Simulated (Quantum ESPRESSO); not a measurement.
# Zr L₃ ELNES/XANES of ZrCl (P-3m1) from DFT, part 4 of 4

Aim: the near-edge shape at the Zr L₃ edge of ZrCl (P-3m1), and what the core hole does to it.

Quantum ESPRESSO 7.5; X-ray absorption near-edge structure, plane-wave PAW PBEsol, one-electron final states by a Lanczos continued fraction.

So far. Step 3 (Spectrum without a core hole, Zr atom 1): Main maxima below 30 eV (height): 3.6 eV (2.91) and 10.6 eV (0.78). At an L edge the dipole rule selects empty d (and weakly s) states on the absorber, and the strong line at the onset measures the empty part of its d band. Step 7 (Spectrum with XCH, Zr atom 1): Main maxima below 30 eV (height): 2.3 eV (2.92), 10.4 eV (0.71) and 19.1 eV (0.57). 

## 10. Spectrum with HCH, Zr atom 1

Changed against the first core-hole run: core hole from full to half.

File xspectra.in:

```
&input_xspectra
   calculation='xanes_dipole', edge='L3'
   prefix='x', outdir='tmp', xiabs=1, xe0=9.4142
   xonly_plot=.false., x_save_file='xanes.sav'
   xniter=3000, xcheck_conv=20, xerror=0.005
   xcoordcrys=.false., xepsilon(1)=1, xepsilon(2)=0, xepsilon(3)=0
/
&plot
   xnepoint=413, xemin=-10, xemax=45, terminator=.true., cut_occ_states=.true.
   xgamma=0.4
/
&pseudos
   filecore='../Zr.wfc'
/
&cut_occ
   cut_desmooth=0.1, cut_stepl=0.05, cut_stepu=0.05, cut_ierror=1e-5
/
5 5 3 0 0 0
```

The run is started by

```bash
$ OMP_NUM_THREADS=1 mpirun --oversubscribe --bind-to none -np 4 xspectra.x -nk 4 -in xspectra.in > xspectra.out
```

The program printed:

```text
     [... banner and references ...]
Reading input_file

     calculation: xanes_dipole

     xepsilon  [cartesian coordinates]:   1.000000   0.000000   0.000000

     xonly_plot: FALSE
        => complete calculation: Lanczos + spectrum plot

     filecore (core-wavefunction file): ../Zr.wfc

     main plot parameters:
        cut_occ_states: TRUE
        gamma_mode:  constant
        -> using xgamma [eV]:  0.40
        xemin [eV]: -10.00
        xemax [eV]:  45.00
        xnepoint:  413
        xe0 [eV]:   9.414200 (energy zero read in input file)

[...]
Results of STEP 1 successfully written in x_save_file
     x_save_file name:
     ->  xanes.sav
     x_save_file version:  2

     ... End STEP 1 ...

     ... Begin STEP 2 ...

     The spectrum is calculated using the following parameters:
        xe0 [eV]:    9.4142
        the occupied states are elimintate from the spectrum
        xemin [eV]: -10.00
        xemax [eV]:  45.00
        xnepoint:  413
        constant broadening parameter [eV]:    0.400
        Core level energy [eV]:  -2223.
         (from electron binding energy of neutral atoms in X-ray data booklet)

     Cross-section successfully written in xanes.dat

     ... End STEP 2 ...

                                END JOB XSpectra
```

Run time: 10 min. Hardware: 4 MPI ranks of Arm Neoverse V2, shared host; peak memory 0.27 GiB; 41 min of CPU time.

```csv
E (eV),first run,this run
-2.0,0.28,0.24
-1.0,0.54,0.44
0.0,1.41,1.08
1.0,2.37,1.86
2.0,2.85,2.29
3.0,2.59,2.87
4.0,1.64,2.16
5.0,0.88,1.06
6.0,0.72,0.78
7.0,0.64,0.68
8.0,0.63,0.64
9.0,0.68,0.69
10.0,0.70,0.71
11.0,0.70,0.72
12.0,0.69,0.72
13.0,0.61,0.65
14.0,0.53,0.56
15.0,0.50,0.52
16.0,0.51,0.51
17.0,0.53,0.53
18.0,0.55,0.55
19.0,0.57,0.57
20.0,0.56,0.56
21.0,0.55,0.56
22.0,0.55,0.55
23.0,0.55,0.55
24.0,0.53,0.53
25.0,0.51,0.51
26.0,0.49,0.50
27.0,0.49,0.49
28.0,0.49,0.49
29.0,0.50,0.50
30.0,0.51,0.50
31.0,0.51,0.51
32.0,0.50,0.50
```

The scaled spectrum changes by 17 % r.m.s. A shift of +0.4 eV leaves 8 %. The highest intensity below 24 eV goes from 2.3 eV (2.92) to 2.9 eV (2.88).

## 11. What the core hole does

Both curves are counted from their own zero, so only the shift of weight within the empty states shows.

| E (eV) | no hole | XCH |
| --- | --- | --- |
| -2.0 | 0.20 | 0.28 |
| -1.0 | 0.36 | 0.54 |
| 0.0 | 0.84 | 1.41 |
| 1.0 | 1.44 | 2.37 |
| 2.0 | 1.72 | 2.85 |
| 3.0 | 2.57 | 2.59 |
| 4.0 | 2.66 | 1.64 |
| 5.0 | 1.34 | 0.88 |
| 6.0 | 0.92 | 0.72 |
| 7.0 | 0.76 | 0.64 |
| 8.0 | 0.71 | 0.63 |
| 9.0 | 0.74 | 0.68 |
| 10.0 | 0.76 | 0.70 |
| 11.0 | 0.77 | 0.70 |
| 12.0 | 0.76 | 0.69 |
| 13.0 | 0.69 | 0.61 |
| 14.0 | 0.59 | 0.53 |
| 15.0 | 0.55 | 0.50 |
| 16.0 | 0.54 | 0.51 |
| 17.0 | 0.56 | 0.53 |
| 18.0 | 0.57 | 0.55 |
| 19.0 | 0.59 | 0.57 |
| 20.0 | 0.58 | 0.56 |
| 21.0 | 0.58 | 0.55 |
| 22.0 | 0.58 | 0.55 |
| 23.0 | 0.57 | 0.55 |
| 24.0 | 0.55 | 0.53 |
| 25.0 | 0.53 | 0.51 |
| 26.0 | 0.52 | 0.49 |
| 27.0 | 0.51 | 0.49 |
| 28.0 | 0.50 | 0.49 |
| 29.0 | 0.51 | 0.50 |
| 30.0 | 0.52 | 0.51 |
| 31.0 | 0.52 | 0.51 |
| 32.0 | 0.52 | 0.50 |

With each curve scaled to its own mean, the area from −2 to 6 eV with the hole is 12.8 against 11.5, and the centre of weight from −1 to 20 eV moves by -0.7 eV (first and strongest maxima below 20 eV: 3.6 eV (2.91) and 10.6 eV (0.78) without the hole, 2.3 eV (2.92), 10.4 eV (0.71) and 19.1 eV (0.57) with it); the shape changes all the same, by 35 % r.m.s.

## 12. Runs not followed above

These runs aren't followed: redraws of a spectrum that repeat one shown, runs with a planted fault or a state judged unsound, or a program's part that gave no sound spectrum.

| program | step | status | elapsed |
| --- | --- | --- | --- |
| Quantum ESPRESSO | no core hole, redrawn | converged | 15 s |
| Quantum ESPRESSO | spectrum with XCH, redrawn | converged | 7.3 s |

## 13. Summary of results

* absorber and edge: Zr L₃, atom 1 of the ground-state input (counted from 1)
* surroundings: 3 Cl at 2.64 Å (pyramidal, site symmetry 3m)
* highest intensity below 24 eV: 2.3 eV above the zero, height 2.92

In words: The Zr L₃ edge of atom 1, with 3 Cl at 2.64 Å (pyramidal, site symmetry 3m), has its highest intensity of the first 24 eV at 2.3 eV above the zero, 2.9 times the mean level of the first 20 eV (Lorentzian half width 0.79 eV up to 4 eV, rising linearly to 1.75 eV at 25 eV (not a setting of the program: the run's 0.4 eV curve was folded afterwards with a further Lorentzian)). With each curve scaled to its own mean, the area from −2 to 6 eV with the hole is 12.8 against 11.5, and the centre of weight from −1 to 20 eV moves by -0.7 eV (first and strongest maxima below 20 eV: 3.6 eV (2.91) and 10.6 eV (0.78) without the hole, 2.3 eV (2.92), 10.4 eV (0.71) and 19.1 eV (0.57) with it); the shape changes all the same, by 35 % r.m.s. Changing the core hole from full to half alters the shape by 17 % r.m.s., a modest effect on the whole. Only the L₃ part is meant: spin–orbit coupling of the core level isn't computed and the L₂ copy isn't added. The unit cell's mesh shows no gap over 0.35 eV. That is right for a metallic compound; for a small-gap or correlated insulator it would be the fault of the functional or of the assumed magnetic order, and the hole would be screened too well. The holes are only 5.8 Å apart, so the shape is probably not converged with cell size; no larger cell was run here. The structure is a computed Materials Project entry and may be a hypothetical form.

[Banner, clock and machine lines of the logs are left out without a mark of their own.]

[Logs are printed without paths, hosts, clocks, repeated set-up lines and the standing remarks that a program may print on its own settings, such as how far it seeks lower states.]

[Hosts, paths, dates, database ids (printed as entryN), source tags and the programs' standing remarks are cut or masked in the printed files.]

[Lists of maxima count a maximum above −3 eV only where it reaches 4 % of the highest in the window and stands out from its surroundings by 2 % of it (1.5 % where it reaches 55 %); shoulders and weaker maxima are passed over, and of the rest the first, up to two pre-edge ones and the few strongest are named.]
